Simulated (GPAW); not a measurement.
**Energy-loss spectra of ZnO (zincite) at finite momentum**

What would EELS show for ZnO (zincite) at finite q?

Program: GPAW 26.7.0. Level of theory: DFT, LDA, plane-wave PAW (GPAW data sets), scalar-relativistic, RPA, finite momentum transfer. Results are calculated unless marked as measured.

**1. The starting structure**

The structure is hexagonal, space group P6_3mc (No. 186). The conventional cell has a = 3.249 Å, b = 3.249 Å, c = 5.206 Å, α = 90.00°, β = 90.00°, γ = 120.00°. Nearest to Zn lie 4 O at 1.97 to 1.98 Å. O has 4 Zn at 1.97 to 1.98 Å nearest. Farther neighbours and most contacts between anions are not listed.

Structure file:

```
Zn O
1.0
     3.24931    0.00000    0.00000
    -1.62465    2.81398    0.00000
     0.00000    0.00000    5.20571
Zn O
2 2
Cartesian
  1.6247 0.9380 0.0000
  0.0000 1.8760 2.6029
  0.0000 1.8760 4.5759
  1.6247 0.9380 1.9730
```

**2. Bands for the response**

The response needs many more empty bands than the density does.

This step: DFT, LDA, plane-wave PAW (GPAW data sets), scalar-relativistic, bands at fixed density (GPAW 26.7.0).

Input file nscf.py:

```python
from ase.dft.bandgap import bandgap
from gpaw import GPAW, FermiDirac

calc = GPAW('gs.gpw').fixed_density(kpts={'size': (12, 12, 6), 'gamma': True}, nbands=60, convergence={'bands': 54},
                                    occupations=FermiDirac(0.001), txt='nscf.txt')
print('gap (eV)', bandgap(calc, output=None)[0])
print('direct gap (eV)', bandgap(calc, direct=True, output=None)[0])
print('top band over the Fermi level (eV)', min(calc.get_eigenvalues(kpt=k)[53] for k in range(len(calc.get_ibz_k_points()))) - calc.get_fermi_level())
calc.write('full.gpw', mode='all')
```

The run is started by

```sh
$ OMP_NUM_THREADS=1 python nscf.py
```

Numbers of over 12 decimals in the logs are rounded to 6 here.

What it wrote:

```text
Diagonalizing LCAO Hamiltonian
Converting LCAO to pw mode
convergence criteria:
- Maximum integral of absolute [eigenst]ate change: 4e-08 eV^2 / valence electron
maximum number of iterations: 150

SCF iterations
|iter     |      energy | eigst |  dens |
|iter:   1||             | +3.76 |       |
|iter:   2||             | +2.54 |       |
|iter:   3||             | +1.65 |       |
[...]
|iter:  13||             | -6.70 |       |
|iter:  14||             | -7.25 |       |
|iter:  15||             | -7.63c|       |
SCF steps: 15
  __  _  _
 | _ |_)|_||  |
 |__||  | ||/\| - 26.7.0

Versions:
  Python: 3.12.14
  ASE:    3.29.0
  Numpy:  2.5.5
  Scipy:  1.18.1
  Libxc:  7.0.0

Input parameters:
  mode=PW(ecut=500.0),
  convergence={'bands': 54},
  gpts=array([18, 18, 27]),
  kpts=MonkhorstPack(size=(12, 12, 6), gamma=True),
  maxiter=150,
  nbands=60,
  occupations=Occupations(name='fermi-dirac', width=0.001, fixmagmom=False),
  parallel={},
  xc=XC(name='LDA')

--- standard output ---
gap (eV) 0.704953
direct gap (eV) 0.704953
top band over the Fermi level (eV) 41.217358
```

Elapsed: 3.4 min, on 1 thread of Arm Neoverse V1, shared host; peak memory 0.29 GiB.

Read-outs, printed or worked out from the files:

```
gap on the k-mesh      : 0.7050 eV
direct gap on the mesh : 0.7050 eV
```

**3. Loss at finite momentum**

At finite momentum transfer the loss function −Im 1/ε shows plasmons and single-particle transitions.

This step: DFT, LDA, plane-wave PAW (GPAW data sets), scalar-relativistic, RPA, finite momentum transfer (GPAW 26.7.0).

Input file eels.py:

```python
import numpy as np
from gpaw.response.df import DielectricFunction

df = DielectricFunction('full.gpw', frequencies={'type': 'nonlinear', 'domega0': 0.03, 'omega2': 8},
                        ecut=50,
                        eta=0.15,
                        nbands=54,
                        txt='df.txt')
for i, q_c in enumerate([[0.0833333333, 0.0000000000, 0.0000000000], [0.1666666667, 0.0000000000, 0.0000000000], [0.2500000000, 0.0000000000, 0.0000000000], [0.3333333333, 0.0000000000, 0.0000000000], [0.4166666667, 0.0000000000, 0.0000000000]]):
    df.get_eels_spectrum(xc='RPA', q_c=np.array(q_c), filename=f'eels_{i}.csv')
```

The run is started by

```sh
$ OMP_NUM_THREADS=1 python eels.py
```

What it wrote:

```text
Using integrator: PointIntegrator
NonLinearFrequencyDescriptor(from 0.000 to 65.973 eV, 499 points)
Nonperiodic BCs:  [False False False]
Using integrator: PointIntegrator
NonLinearFrequencyDescriptor(from 0.000 to 65.973 eV, 499 points)
Nonperiodic BCs:  [False False False]

Calculating chi0 body with:
    Ground state adapter containing:
    Number of spins: 1
    Number of kpoints: 864
    Number of irreducible kpoints: 100
    Number of completely occupied states: 18
    Number of partially occupied states: 18

    Linear response parametrization:
    q_c: [0.0833333333, 0.0, 0.0]
    Number of frequency points: 499
    Planewave cutoff: 50.0
    Number of bands: 54
    Number of planewaves: 35
    Broadening (eta): 0.15

Integrating chi0 body.

Symmetries of q_c:
    Direct symmetries (Uq -> q): 2
    Indirect symmetries (TUq -> q): 0
In total 2 allowed symmetries.

468 groups of equivalent kpoints. 45.833333% reduction.

Integral kind: spectral function
```

Elapsed: 4.7 min, on 1 thread; peak memory 0.26 GiB.

This step gave:

```
centre of weight of the strongest loss peak in the window : 19.93 eV
```

The loss function −Im 1/ε(q,E) has structure finer than the step of the table below, so its rows give means over 2 eV, whole bins alone (the curve runs from 0 to 36 eV). Peaks (eV: height): q = 0.19 Å⁻¹ 19.2: 1.57, 34.6: 0.735; q = 0.37 Å⁻¹ 19.4: 1.43, 34.6: 0.734; q = 0.56 Å⁻¹ 19.6: 1.23, 33.2: 0.728; q = 0.74 Å⁻¹ 18.9: 1.03, 33.9: 0.744; q = 0.93 Å⁻¹ 18.7: 0.862, 28.9: 0.694, 34.1: 0.774.

The momentum lies along (0.87, 0.50, 0.00); sum at mesh points, not converged in k. Loss function −Im 1/ε(q,E) against energy loss; means over each step:

```tsv
energy loss (eV)	q = 0.19 Å⁻¹	q = 0.37 Å⁻¹	q = 0.56 Å⁻¹	q = 0.74 Å⁻¹	q = 0.93 Å⁻¹
2	0.0689	0.0457	0.0228	0.0101	0.00567
4	0.0905	0.0875	0.0773	0.0556	0.0317
6	0.121	0.109	0.0973	0.0888	0.0779
8	0.164	0.158	0.150	0.138	0.127
10	0.179	0.179	0.183	0.185	0.178
12	0.295	0.308	0.306	0.294	0.279
14	0.361	0.349	0.341	0.333	0.326
16	0.763	0.732	0.684	0.631	0.576
18	1.08	1.04	0.978	0.900	0.796
20	1.40	1.29	1.13	0.958	0.795
22	1.05	1.01	0.929	0.822	0.703
24	0.799	0.798	0.784	0.740	0.675
26	0.586	0.594	0.594	0.583	0.555
28	0.519	0.535	0.563	0.595	0.625
30	0.498	0.525	0.561	0.596	0.611
32	0.656	0.654	0.651	0.649	0.643
34	0.720	0.716	0.721	0.727	0.737
```

**4. Summary of results**

| Quantity | Value |
| --- | --- |
| centre of weight of the strongest loss peak in the window (loss at finite momentum, q = 0.19 per Å) | 19.9 eV |

**Reading.** At q = 0.19 Å⁻¹ the loss function has distinct maxima near 17.1 eV, 19.3 eV, 21.2 eV and 34.5 eV. Heights and fine structure depend on the k-mesh and the broadening typed. The window ends at 36 eV, and stronger loss can lie above it. Excitons are missing, and the LDA gap sets the onset of loss too low as a rule.

[Machine, clock and banner lines and Python warnings are left out of the logs.]

[Logs are printed without paths, hosts, clocks, repeated set-up lines and the standing remarks that a program may print on its own settings, such as how far it seeks lower states.]

[Hosts, paths, dates, database ids (printed as entryN), source tags and the programs' standing remarks are cut or masked in the printed files.]
